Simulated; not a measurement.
# SiC (F-43m): O_C, q = 0

Aim: the structure, spin and electronic states of O_C in SiC (F-43m) with charge 0. The model is a cell of 54 host atoms with 1 C taken out and 1 O put in.

Main program and level: unnamed code; plane-wave PAW DFT, r2SCAN; relaxation and single points of a defect supercell.

## (1) The structure

The cell holds 54 atoms: 27 Si, 26 C and 1 O. Its edges and angles: a = 9.242 Å, b = 9.242 Å, c = 9.242 Å, α = 60.0°, β = 60.0°, γ = 60.0°. It derives from SiC (space group F-43m). Nearest the centre at fractional (0.417, 0.417, 0.417): O28 at 0.00 Å, Si29 at 1.89 Å, Si33 at 1.89 Å, Si45 at 1.89 Å, Si27 at 1.89 Å, C46 at 3.08 Å, C34 at 3.08 Å, C16 at 3.08 Å.

Known beforehand: the electronic dielectric constant, 7.06, and the static one, 10.43, computed on the host (DFPT, PBEsol, on the r2SCAN cell), and a cell off the functional's own equilibrium shifts the ionic part.

The cell's shortest repeat is 9.2 Å.

The run is spin-polarised, with the moment locked to 2 μB.

## (2) Relaxation, r2SCAN

Random displacements of about 0.05 Å break the site symmetry at the start, so that the relaxation can reach a distorted minimum if there is one. Forces are taken on a 2×2×2 shifted mesh. The moment is locked at 2 μB to get this spin state; other moments, where tried, are runs of their own.

Input file q0_M2.relax/input.yaml:

```yaml
crystal:
  lattice:
    - [0.0, 6.53488873, 6.53488873]
    - [6.53488873, 0.0, 6.53488873]
    - [6.53488873, 6.53488873, 0.0]
  atoms:
    - { symbol: Si, position: [0.0, 0.0, 0.0] }
    - { symbol: C, position: [0.08333333, 0.08333333, 0.08333333] }
    - { symbol: Si, position: [0.0, 0.0, 0.33333333] }
    - { symbol: C, position: [0.08333333, 0.08333333, 0.41666667] }
    - { symbol: Si, position: [0.0, 0.0, 0.66666667] }
    - { symbol: C, position: [0.08333333, 0.08333333, 0.75] }
    - { symbol: Si, position: [0.0, 0.33333333, 0.0] }
    - { symbol: C, position: [0.08333333, 0.41666667, 0.08333333] }
    - { symbol: Si, position: [0.0, 0.33333333, 0.33333333] }
    - { symbol: C, position: [0.08333333, 0.41666667, 0.41666667] }
    - { symbol: Si, position: [0.0, 0.33333333, 0.66666667] }
    - { symbol: C, position: [0.08333333, 0.41666667, 0.75] }
    - { symbol: Si, position: [0.0, 0.66666667, 0.0] }
    - { symbol: C, position: [0.08333333, 0.75, 0.08333333] }
    - { symbol: Si, position: [0.0, 0.66666667, 0.33333333] }
    - { symbol: C, position: [0.08333333, 0.75, 0.41666667] }
    - { symbol: Si, position: [0.0, 0.66666667, 0.66666667] }
    - { symbol: C, position: [0.08333333, 0.75, 0.75] }
    - { symbol: Si, position: [0.33333333, 0.0, 0.0] }
    - { symbol: C, position: [0.41666667, 0.08333333, 0.08333333] }
    - { symbol: Si, position: [0.33333333, 0.0, 0.33333333] }
    - { symbol: C, position: [0.41666667, 0.08333333, 0.41666667] }
    - { symbol: Si, position: [0.33333333, 0.0, 0.66666667] }
    - { symbol: C, position: [0.41666667, 0.08333333, 0.75] }
    - { symbol: Si, position: [0.33333333, 0.33333333, 0.0] }
    - { symbol: C, position: [0.41666667, 0.41666667, 0.08333333] }
    - { symbol: Si, position: [0.33333333, 0.33333333, 0.33333333] }
    - { symbol: O, position: [0.41666667, 0.41666667, 0.41666667] }
    - { symbol: Si, position: [0.33333333, 0.33333333, 0.66666667] }
    - { symbol: C, position: [0.41666667, 0.41666667, 0.75] }
    - { symbol: Si, position: [0.33333333, 0.66666667, 0.0] }
    - { symbol: C, position: [0.41666667, 0.75, 0.08333333] }
    - { symbol: Si, position: [0.33333333, 0.66666667, 0.33333333] }
    - { symbol: C, position: [0.41666667, 0.75, 0.41666667] }
    - { symbol: Si, position: [0.33333333, 0.66666667, 0.66666667] }
    - { symbol: C, position: [0.41666667, 0.75, 0.75] }
    - { symbol: Si, position: [0.66666667, 0.0, 0.0] }
    - { symbol: C, position: [0.75, 0.08333333, 0.08333333] }
    - { symbol: Si, position: [0.66666667, 0.0, 0.33333333] }
    - { symbol: C, position: [0.75, 0.08333333, 0.41666667] }
    - { symbol: Si, position: [0.66666667, 0.0, 0.66666667] }
    - { symbol: C, position: [0.75, 0.08333333, 0.75] }
    - { symbol: Si, position: [0.66666667, 0.33333333, 0.0] }
    - { symbol: C, position: [0.75, 0.41666667, 0.08333333] }
    - { symbol: Si, position: [0.66666667, 0.33333333, 0.33333333] }
    - { symbol: C, position: [0.75, 0.41666667, 0.41666667] }
    - { symbol: Si, position: [0.66666667, 0.33333333, 0.66666667] }
    - { symbol: C, position: [0.75, 0.41666667, 0.75] }
    - { symbol: Si, position: [0.66666667, 0.66666667, 0.0] }
    - { symbol: C, position: [0.75, 0.75, 0.08333333] }
    - { symbol: Si, position: [0.66666667, 0.66666667, 0.33333333] }
    - { symbol: C, position: [0.75, 0.75, 0.41666667] }
    - { symbol: Si, position: [0.66666667, 0.66666667, 0.66666667] }
    - { symbol: C, position: [0.75, 0.75, 0.75] }
  host:
    repeats: [3, 3, 3]
    atoms:
      - { symbol: Si, position: [0.0, 0.0, 0.0] }
      - { symbol: C, position: [0.25, 0.25, 0.25] }
basis:
  ecutwfc: 500
  xc_grid: 2
hamiltonian:
  xc: r2scan
  pseudopotentials: { kind: paw, paw: { folder: soft_1 } }
kpoints:
  mp_grid: { grid: [2, 2, 2], shift: [0.5, 0.5, 0.5] }
magnetization:
  spin_polarized: true
  initial_magnetization: 2
  spin_locking: { lock_magnetization: hard }
scf:
  occupations: { method: fixed }
  max_iter: 60
output:
  forces: true
  charged_corrections:
    epsilon: 7.06
    static_epsilon: 10.43
    defect_position: [0.416667, 0.416667, 0.416667]
relax:
  f_tol: 0.02
  max_steps: 80
  random_displacement: { amplitude: 0.05, seed: 6039 }
checkpoint:
  write: "../q0_M2.relax.run"
  compress: false
  write_wavefunctions: true
  write_every: 100000
```

Command:

```bash
$ dft run input.yaml --threads 4 --pin off --max-ram 7536MiB --backend cpu --events-out ev --progress --plain --runs-dir out
```

Numbers of over 12 decimals in the logs are rounded to 6 here.

Output:

```text
[... repeated set-up lines and file paths are left out, and long positions are rounded to six places ...]
Warning: This run holds its total moment fixed (magnetization.spin_locking.lock_magnetization: hard) and mixes its density by anderson or broyden (scf.mixing.algorithm, typed or taken by auto). [...]
Engine: dft, aarch64-unknown-linux-gnu
Pseudopotentials: kind: paw
Pseudopotential: Si, paw, valence charge 4, recommended cutoff 500 eV (meta_gga), soft_1/Si.paw
Pseudopotential: C, paw, valence charge 4, recommended cutoff 500 eV (meta_gga), soft_1/C.paw
Pseudopotential: O, paw, valence charge 6, recommended cutoff 500 eV (meta_gga), soft_1/O.paw
Functional definition: r2SCAN
  parameter k0 = 0.174
  parameter k1 = 0.065
  parameter a1 = 4.9479
  exchange = r2scan_x(k0 = k0, k1 = k1, a1 = a1)
  correlation = r2scan_c
Crystal: 54 atoms, lattice volume = 558.142 Å³
Basis set: ecut = 500 eV, 14163 PW (Γ), exchange–correlation on 144×144×144 points (8 copies of the dense FFT grid, shifted against one another)
Bands: 164, of which v1, the nominal top of the filled ones, is band 109 counted from 1 (108 counted from 0)
Symmetry: 1 space group operations
k-points: 4 of 8 (time reversal used)
Non-local potential: Si, projectors of the file, l = 0: 2, l = 1: 2, l = 2: 1
Non-local potential: C, projectors of the file, l = 0: 2, l = 1: 2, l = 2: 1
Non-local potential: O, projectors of the file, l = 0: 2, l = 1: 2, l = 2: 1
PAW form: soft (Blöchl's): semilocal exchange-correlation on the pseudo side does not see the compensation charge
PAW frozen core: Si, regenerated for the run's functional (the file was generated under x = pbe(κ = 0.804, μ = 0.219515), c = pbe(β = 0.066725))
PAW frozen core: C, regenerated for the run's functional (the file was generated under x = pbe(κ = 0.804, μ = 0.219515), c = pbe(β = 0.066725))
PAW frozen core: O, regenerated for the run's functional (the file was generated under x = pbe(κ = 0.804, μ = 0.219515), c = pbe(β = 0.066725))
PAW one-centre angular grid: Si, 302 points (default); XC on 160 Gauss nodes
PAW one-centre angular grid: C, 302 points (default); XC on 219 of its mesh's 2255 points in the sphere
PAW one-centre angular grid: O, 302 points (default); XC on 160 Gauss nodes
Initial density: superposition of atomic densities (chi_scale 0.1, normalization cell, long waves kept (reshape's long-wave potential 0.47 eV rms))
Starting moments: Σ|m| = 2 μB on 54 of 54 sites
Initial wavefunctions: pseudopotential atomic-orbital guess
Functional: x = r2scan, c = r2scan; τ floored in thin density (d = 2e-4 eV/Å³)
SCF iter   1: F=—  HF=-24424.847974 eV  |F-HF|=—  |Δ(HF+E_count)|=         —  Δρ=7.66e-2 (↑7.46e-2 ↓7.66e-2)  dr2=1.88e2  dr2_τ=3.88e0  dr2_m=1.65e-2  M=2.000 μB ∫|m|=2.000 μB  β_m=1.20  ethr=3.10e-3  ⟨swp⟩=5.0  Hψ=4560  notcnv=0  defer=400
preconditioner: auto → Resta (q_TF=auto, 2.333 Å⁻¹)  ε∞=3.9  [insulator: Δε(μ)=0.004 eV  Ē_g=13.741 eV  n_scr=112 (ndim 8)  ℏωp=23.2 eV  f_vac=0.000  ε∞_Penn≈3.9]
spin=Collinear: Resta preconditioning applied to the charge; magnetization (m = ρ↑ − ρ↓) channel mixes plain (no charge-response kernel on spin).
SCF iter   2: F=—  HF=-24388.725243 eV  |F-HF|=—  |Δ(HF+E_count)|=    3.61e1  Δρ=4.28e-2 (↑4.24e-2 ↓4.28e-2)  dr2=5.94e1  dr2_τ=2.41e-1  dr2_m=3.87e-3  M=2.000 μB ∫|m|=2.019 μB  β_m=1.20  ethr=3.10e-3  ⟨swp⟩=3.6  Hψ=2755  notcnv=0  defer=409  κ⁻¹=1.0e0(r=1)
SCF iter   3: F=—  HF=-24376.584328 eV  |F-HF|=—  |Δ(HF+E_count)|=    1.21e1  Δρ=1.75e-2 (↑1.75e-2 ↓1.73e-2)  dr2=5.27e0  dr2_τ=3.21e-2  dr2_m=4.99e-3  M=2.000 μB ∫|m|=2.063 μB  β_m=1.20  ethr=3.10e-3  ⟨swp⟩=4.8  Hψ=2429  notcnv=0  defer=418  κ⁻¹=6.6e-2(r=2)
SCF iter   4: F=—  HF=-24376.839041 eV  |F-HF|=—  |Δ(HF+E_count)|=   2.55e-1  Δρ=1.11e-2 (↑1.11e-2 ↓1.11e-2)  dr2=1.69e0  dr2_τ=8.80e-3  dr2_m=2.63e-4  M=2.000 μB ∫|m|=2.056 μB  β_m=1.20  ethr=2.42e-3  ⟨swp⟩=2.6  Hψ=2168  notcnv=0  defer=423  κ⁻¹=5.1e-3(r=3)
SCF iter   5: F=—  HF=-24377.019706 eV  |F-HF|=—  |Δ(HF+E_count)|=   1.81e-1  Δρ=3.36e-3 (↑3.23e-3 ↓3.36e-3)  dr2=1.76e-1  dr2_τ=1.32e-3  dr2_m=6.43e-4  M=2.000 μB ∫|m|=2.054 μB  β_m=1.20  ethr=7.75e-4  ⟨swp⟩=2.8  Hψ=1867  notcnv=0  defer=423  κ⁻¹=5.9e-4(r=4)
SCF iter   6: F=—  HF=-24377.045460 eV  |F-HF|=—  |Δ(HF+E_count)|=   2.58e-2  Δρ=1.03e-3 (↑1.03e-3 ↓1.02e-3)  dr2=1.75e-2  dr2_τ=1.44e-4  dr2_m=1.04e-4  M=2.000 μB ∫|m|=2.050 μB  β_m=1.20  ethr=8.06e-5  ⟨swp⟩=3.5  Hψ=1769  notcnv=0  defer=424  κ⁻¹=1.7e-4(r=5)
SCF iter   7: F=—  HF=-24377.047053 eV  |F-HF|=—  |Δ(HF+E_count)|=   1.59e-3  Δρ=5.41e-4 (↑5.41e-4 ↓5.35e-4)  dr2=4.65e-3  dr2_τ=2.88e-5  dr2_m=1.06e-5  M=2.000 μB ∫|m|=2.047 μB  β_m=1.20  ethr=8.03e-6  ⟨swp⟩=2.5  Hψ=1810  notcnv=0  defer=424  κ⁻¹=1.4e-5(r=6)
SCF iter   8: F=—  HF=-24377.047910 eV  |F-HF|=—  |Δ(HF+E_count)|=   8.57e-4  Δρ=2.51e-4 (↑2.46e-4 ↓2.51e-4)  dr2=8.12e-4  dr2_τ=6.67e-6  dr2_m=1.17e-5  M=2.000 μB ∫|m|=2.048 μB  β_m=1.20  ethr=2.13e-6  ⟨swp⟩=2.5  Hψ=1988  notcnv=0  defer=424  κ⁻¹=4.1e-6(r=7)
SCF iter   9: F=—  HF=-24377.048271 eV  |F-HF|=—  |Δ(HF+E_count)|=   3.61e-4  Δρ=8.76e-5 (↑8.60e-5 ↓8.76e-5)  dr2=1.32e-4  dr2_τ=7.03e-7  dr2_m=8.93e-7  M=2.000 μB ∫|m|=2.048 μB  β_m=1.20  ethr=3.72e-7  ⟨swp⟩=2.2  Hψ=1645  notcnv=0  defer=424  κ⁻¹=1.1e-6(r=8)
SCF iter  10: F=—  HF=-24377.048316 eV  |F-HF|=—  |Δ(HF+E_count)|=   4.53e-5  Δρ=3.29e-5 (↑3.29e-5 ↓3.25e-5)  dr2=1.65e-5  dr2_τ=1.16e-7  dr2_m=4.02e-7  M=2.000 μB ∫|m|=2.048 μB  β_m=1.20  ethr=6.08e-8  ⟨swp⟩=2.6  Hψ=1651  notcnv=0  defer=424  κ⁻¹=4.6e-7(r=8)
SCF iter  11: F=—  HF=-24377.048323 eV  |F-HF|=—  |Δ(HF+E_count)|=   6.70e-6  Δρ=1.58e-5 (↑1.54e-5 ↓1.58e-5)  dr2=4.11e-6  dr2_τ=1.92e-8  dr2_m=2.71e-8  M=2.000 μB ∫|m|=2.048 μB  β_m=1.20  ethr=4.59e-9  ⟨swp⟩=4.5  Hψ=3738  notcnv=0  κ⁻¹=8.1e-7(r=8)
SCF iter  12: F=-24377.048323 eV  HF=-24377.048323 eV  |F-HF|=1.77e-7  |Δ(HF+E_count)|=   4.63e-7  Δρ=7.08e-6 (↑6.78e-6 ↓7.08e-6)  dr2=8.03e-7  dr2_τ=4.32e-9  dr2_m=1.60e-8  M=2.000 μB ∫|m|=2.048 μB  ethr=1.89e-9  ⟨swp⟩=3.5  Hψ=3037  notcnv=0
SCF 1 converged in 12 iterations: F = -24377.048323 eV  dr2 = 8.03e-7
  greatest PAW one-centre occupation: 0.906 electrons in one spin orbital (limit 2), on the O atom at site 27 (counted from 0), in its partial waves of l = 0
relax step   1: F+E_penalty+E_count = -24377.04832321 eV  Δ(F+E_penalty+E_count) = +0.000e0 eV  max|allowed force component| = 3.090e0 eV/Å  Δτ_max = 0.0000 Å  (12 SCF iters, dr2 threshold 1.00e-5 eV, accepted)
[... the SCF cycles and remarks between the steps are left out from here to the last step ...]
relax step   2: F+E_penalty+E_count = -24378.99867975 eV  Δ(F+E_penalty+E_count) = -1.950e0 eV  max|allowed force component| = 1.587e0 eV/Å  Δτ_max = 0.0815 Å  (8 SCF iters, dr2 threshold 1.00e-4 eV, accepted)
relax step   3: F+E_penalty+E_count = -24379.79479638 eV  Δ(F+E_penalty+E_count) = -7.961e-1 eV  max|allowed force component| = 3.066e-1 eV/Å  Δτ_max = 0.1613 Å  (8 SCF iters, dr2 threshold 1.00e-4 eV, accepted)
relax step   4: F+E_penalty+E_count = -24379.85397105 eV  Δ(F+E_penalty+E_count) = -5.917e-2 eV  max|allowed force component| = 2.563e-1 eV/Å  Δτ_max = 0.0948 Å  (9 SCF iters, dr2 threshold 5.88e-6 eV, accepted)
relax step   5: F+E_penalty+E_count = -24379.87858184 eV  Δ(F+E_penalty+E_count) = -2.461e-2 eV  max|allowed force component| = 4.579e-1 eV/Å  Δτ_max = 0.1394 Å  (10 SCF iters, dr2 threshold 4.10e-6 eV, accepted)
relax step   6: F+E_penalty+E_count = -24379.91946762 eV  Δ(F+E_penalty+E_count) = -4.089e-2 eV  max|allowed force component| = 8.373e-2 eV/Å  Δτ_max = 0.0395 Å  (7 SCF iters, dr2 threshold 1.00e-4 eV, accepted)
relax step   7: F+E_penalty+E_count = -24379.92245430 eV  Δ(F+E_penalty+E_count) = -2.987e-3 eV  max|allowed force component| = 4.441e-2 eV/Å  Δτ_max = 0.0100 Å  (8 SCF iters, dr2 threshold 4.38e-7 eV, accepted)
relax step   8: F+E_penalty+E_count = -24379.92304307 eV  Δ(F+E_penalty+E_count) = -5.888e-4 eV  max|allowed force component| = 3.592e-2 eV/Å  Δτ_max = 0.0080 Å  (8 SCF iters, accepted)
relax step   9: F+E_penalty+E_count = -24379.92319887 eV  Δ(F+E_penalty+E_count) = -1.558e-4 eV  max|allowed force component| = 2.622e-2 eV/Å  Δτ_max = 0.0081 Å  (9 SCF iters, accepted)
relax step  10: F+E_penalty+E_count = -24379.92337343 eV  Δ(F+E_penalty+E_count) = -1.746e-4 eV  max|allowed force component| = 5.923e-3 eV/Å  Δτ_max = 0.0033 Å  (7 SCF iters, accepted)
relax step  11: F+E_penalty+E_count = -24379.92338618 eV  Δ(F+E_penalty+E_count) = -1.275e-5 eV  max|allowed force component| = 2.446e-3 eV/Å  Δτ_max = 0.0013 Å  (6 SCF iters, accepted)
relax step  12: F+E_penalty+E_count = -24379.92338772 eV  Δ(F+E_penalty+E_count) = -1.538e-6 eV  max|allowed force component| = 1.029e-3 eV/Å  Δτ_max = 0.0005 Å  (5 SCF iters, accepted)
SCF iter   1: F=—  HF=-24379.923388 eV  |F-HF|=—  |Δ(HF+E_count)|=         —  Δρ=2.39e-6 (↑2.39e-6 ↓1.82e-6)  dr2=9.38e-8  dr2_τ=2.72e-8  dr2_m=4.05e-9  M=2.000 μB ∫|m|=2.109 μB  β_m=1.20  ethr=4.65e-10  ⟨swp⟩=5.2  Hψ=4149  notcnv=0  defer=389
SCF iter   2: F=—  HF=-24379.923388 eV  |F-HF|=—  |Δ(HF+E_count)|=   3.95e-8  Δρ=1.71e-6 (↑1.71e-6 ↓1.42e-6)  dr2=5.88e-8  dr2_τ=1.46e-10  dr2_m=6.11e-10  M=2.000 μB ∫|m|=2.109 μB  β_m=1.20  ethr=4.30e-11  ⟨swp⟩=2.2  Hψ=4233  notcnv=0  κ⁻¹=1.0e0(r=1)
SCF iter   3: F=-24379.923388 eV  HF=-24379.923388 eV  |F-HF|=2.93e-9  |Δ(HF+E_count)|=  5.97e-10  Δρ=1.02e-6 (↑1.02e-6 ↓9.94e-7)  dr2=2.64e-8  dr2_τ=5.93e-11  dr2_m=1.25e-11  M=2.000 μB ∫|m|=2.109 μB  ethr=2.70e-11  ⟨swp⟩=3.5  Hψ=3034  notcnv=0
SCF 13 converged in 3 iterations: F = -24379.923388 eV  dr2 = 2.64e-8
relax step  13: F+E_penalty+E_count = -24379.92338792 eV  Δ(F+E_penalty+E_count) = -2.013e-7 eV  max|allowed force component| = 3.813e-4 eV/Å  Δτ_max = 0.0001 Å  (3 SCF iters, accepted)
NSCF: frozen V_eff on 4 k-points
the band table was solved once a step of the walk had ended and its energy, with any forces and stress, was formed, with the checks that follow a solve (7725 applications of the Hamiltonian). They found nothing against the state; [...]
iter 1 solved again at ethr=1.21e-11 eV; its pass at ethr=3.10e-3 eV (dr2=2.65e-8 eV) is discarded
SCF iter   1: F=—  HF=-24379.923388 eV  |F-HF|=—  |Δ(HF+E_count)|=         —  Δρ=1.02e-6 (↑1.02e-6 ↓9.94e-7)  dr2=2.64e-8  dr2_τ=5.93e-11  dr2_m=1.27e-11  M=2.000 μB ∫|m|=2.109 μB  β_m=1.20  ethr=1.21e-11  ⟨swp⟩=1.0  Hψ=3656  notcnv=0
SCF iter   2: F=-24379.923388 eV  HF=-24379.923388 eV  |F-HF|=1.08e-9  |Δ(HF+E_count)|=  2.98e-10  Δρ=7.76e-7 (↑7.76e-7 ↓7.70e-7)  dr2=1.56e-8  dr2_τ=3.35e-11  dr2_m=2.41e-12  M=2.000 μB ∫|m|=2.109 μB  ethr=1.21e-11  ⟨swp⟩=2.5  Hψ=2221  notcnv=0
SCF 14 converged in 2 iterations: F = -24379.923388 eV  dr2 = 1.56e-8
NSCF: frozen V_eff on 4 k-points
the band table was solved once a step of the walk had ended and its energy, with any forces and stress, was formed, with the checks that follow a solve (4863 applications of the Hamiltonian). They found nothing against the state; [...]
SCF converged after 2 iterations
Stability not checked: this state was not tested for a lower state beside it, because the mixer in use, unlike msr1, does not test its closes by its own steps (another_mixer; see scf.mixing.algorithm and scf.lower_state_search)
Magnetization: 2.0000 μB (110.0000 up, 108.0000 down)
Absolute magnetization: 2.1144 μB (∫|ρ↑−ρ↓|, with the PAW one-centre terms)
Spin contamination: 0.0083 ħ² per cell (⟨S²⟩ above its minimum at these occupations)
Per-site moments (μB) at R_I (Å): [(0.00431069, 0.777706), (0.00192965, 0.776421), (0.00664699, 0.774505), [... 51 left out ...]
Free energy (F): -24379.923388 eV
Harris-Foulkes:  -24379.923388 eV  (|F-HF|=1.08e-9)
Internal energy: -24379.923388 eV  (E = F + TS)
E sigma→0 (E₀):  -24379.923388 eV
Fermi energy:    11.798198 (↑ 12.135302, ↓ 9.174723) eV
--- Per-component energies (eV) ---
  E_band       = 664.955759
  E_kinetic    = 3695.304301
  E_local      = -2876.313791  (includes V_loc(G=0)·N_el)
  E_nonlocal   = 1215.424255
  E_hartree    = 994.184808
  E_xc         = -2762.631851
  E_vxc        = -3219.582157  (∫ρ·V_xc dr)
  E_paw        = -16800.761128  (= ΣΔE_a)
  E_vpaw       = -290.101009  (= ΣTr[D̂ρ^β])
  E_aug_tail   = 0.000657  (compensation charges beyond the density's cutoff)
  E_vtau       = 151.853922  (kinetic-family band-sum trace: ∫τ·v_τ [+ j·A + Jᵃ·Aᵃ] dr)
  E_ewald      = -7842.390883
  E_core_change = -2.739756  (= ΣΔE_core)
  E_smearing   = -0.000000  (= −TS)
  E_closure    = -0.000000  (closes the sum)
  Σ components = -24379.923388   (vs F -24379.923388, Δ=0.00e0)
--- Forces (eV/Å), atoms counted from 1 ---
  atom   1  Si     0.00030558    -0.00013598    -0.00033666
  atom   2  C     -0.00010965    -0.00008500     0.00017878
  [... 9 atoms left out ...]
  atom  12  C      0.00004017    -0.00010806    -0.00001574
  [... 3 atoms left out ...]
  atom  16  C     -0.00004714    -0.00002422     0.00007680
  [... 10 atoms left out ...]
  atom  27  Si     0.00026559     0.00000986    -0.00022420
  atom  28  O     -0.00003619    -0.00006885     0.00010696
  atom  29  Si    -0.00001846    -0.00001145    -0.00033818
  atom  30  C      0.00009749    -0.00018056     0.00011630
  [... 2 atoms left out ...]
  atom  33  Si     0.00018247    -0.00027803     0.00014059
  atom  34  C      0.00000720    -0.00004643     0.00004226
  [... 10 atoms left out ...]
  atom  45  Si     0.00009293    -0.00010347     0.00004702
  atom  46  C      0.00006877    -0.00001822     0.00019593
  [... 8 atoms left out ...]
  max |Σ_I F_I| component: 5.13e-3 eV/Å
--- Band table (eV; the first three rows and the last of 8) ---
  k-point 0 ↑: bands = ["-12.5785", "-6.6300", "-5.5800", "-4.9882", [... 156 left out ...] "18.1114", "18.1177", "18.1722", "18.2930"]
  k-point 1 ↑: bands = ["-12.5783", "-6.2943", "-5.9356", "-5.5489", [... 156 left out ...] "17.9176", "17.9700", "18.0726", "18.2494"]
  [... further k-points left out ...]
--- Relaxed structure (13 steps of the walk, 13 accepted, 0 SCFs on fresh bases) ---
  F+E_penalty+E_count = -24379.92338792 eV   max|allowed force component| = 3.813e-4 eV/Å
  atoms:
    - { symbol: Si, position: [0.000229, -0.000606, -0.000340] }
    - { symbol: C, position: [0.083758, 0.082422, 0.083201] }
    [... 9 atoms left out ...]
    - { symbol: C, position: [0.086450, 0.416746, 0.746628] }
    [... 3 atoms left out ...]
    - { symbol: C, position: [0.085914, 0.746125, 0.417671] }
    [... 10 atoms left out ...]
    - { symbol: Si, position: [0.320010, 0.318896, 0.319433] }
    - { symbol: O, position: [0.430440, 0.428520, 0.429896] }
    - { symbol: Si, position: [0.333263, 0.331595, 0.675687] }
    - { symbol: C, position: [0.417997, 0.416685, 0.749700] }
    [... 2 atoms left out ...]
    - { symbol: Si, position: [0.332395, 0.676199, 0.331822] }
    - { symbol: C, position: [0.418057, 0.748671, 0.417480] }
    [... 10 atoms left out ...]
    - { symbol: Si, position: [0.676262, 0.331566, 0.332711] }
    - { symbol: C, position: [0.750254, 0.416668, 0.417455] }
    [... 8 atoms left out ...]
```

The job ended after 9.8 min (4 threads of Arm Neoverse V2, shared host; peak memory 3.1 GiB; 38 min of CPU time).

Step by step:

```tsv
step	energy less that of the first step (eV)	largest force component (eV/Å)
1	0.0000	3.0904
2	-1.9504	1.5870
3	-2.7465	0.3066
4	-2.8056	0.2563
5	-2.8303	0.4579
6	-2.8711	0.0837
7	-2.8741	0.0444
8	-2.8747	0.0359
9	-2.8749	0.0262
10	-2.8751	0.0059
11	-2.8751	0.0024
12	-2.8751	0.0010
13	-2.8751	0.0004
```

The atoms that moved most (Å, from the sites as typed, ahead of the random displacement, the mean shift of all atoms taken out):

```tsv
atom	dx	dy	dz	length
Si27	-0.182	-0.183	-0.182	0.316
O28	0.167	0.171	0.167	0.291
Si33	0.055	-0.022	0.056	0.081
Si45	-0.013	0.053	0.051	0.074
Si29	0.051	0.053	-0.012	0.074
C22	-0.028	0.013	-0.028	0.042
C26	-0.028	-0.027	0.014	0.042
C10	0.014	-0.027	-0.028	0.041
```

The largest force component ends at 0.0004 eV/Å, within the tolerance of 0.02 eV/Å. The energy fell by 2.88 eV, counted from the randomly displaced start.

Neighbours of O28 at the end:

```tsv
atom	distance (Å)
Si29	1.870
Si45	1.871
Si33	1.885
Si27	2.494
C30	2.848
C46	2.848
C34	2.849
C24	3.067
C40	3.067
C12	3.067
C44	3.067
C16	3.074
C32	3.074
```

(Part 1 of 2 ends here.)

[Logs are printed without paths, hosts, clocks, repeated set-up lines and the standing remarks that a program may print on its own settings, such as how far it seeks lower states.]

[Hosts, paths, dates, database ids (printed as entryN), source tags and the programs' standing remarks are cut or masked in the printed files.]

[A defect's name tells the site on which it was built; relaxed atoms can leave that site.]

[For some hosts the program warned that the k-mesh of the response run may be too coarse for force constants and the static dielectric constant; such warnings are not shown here.]
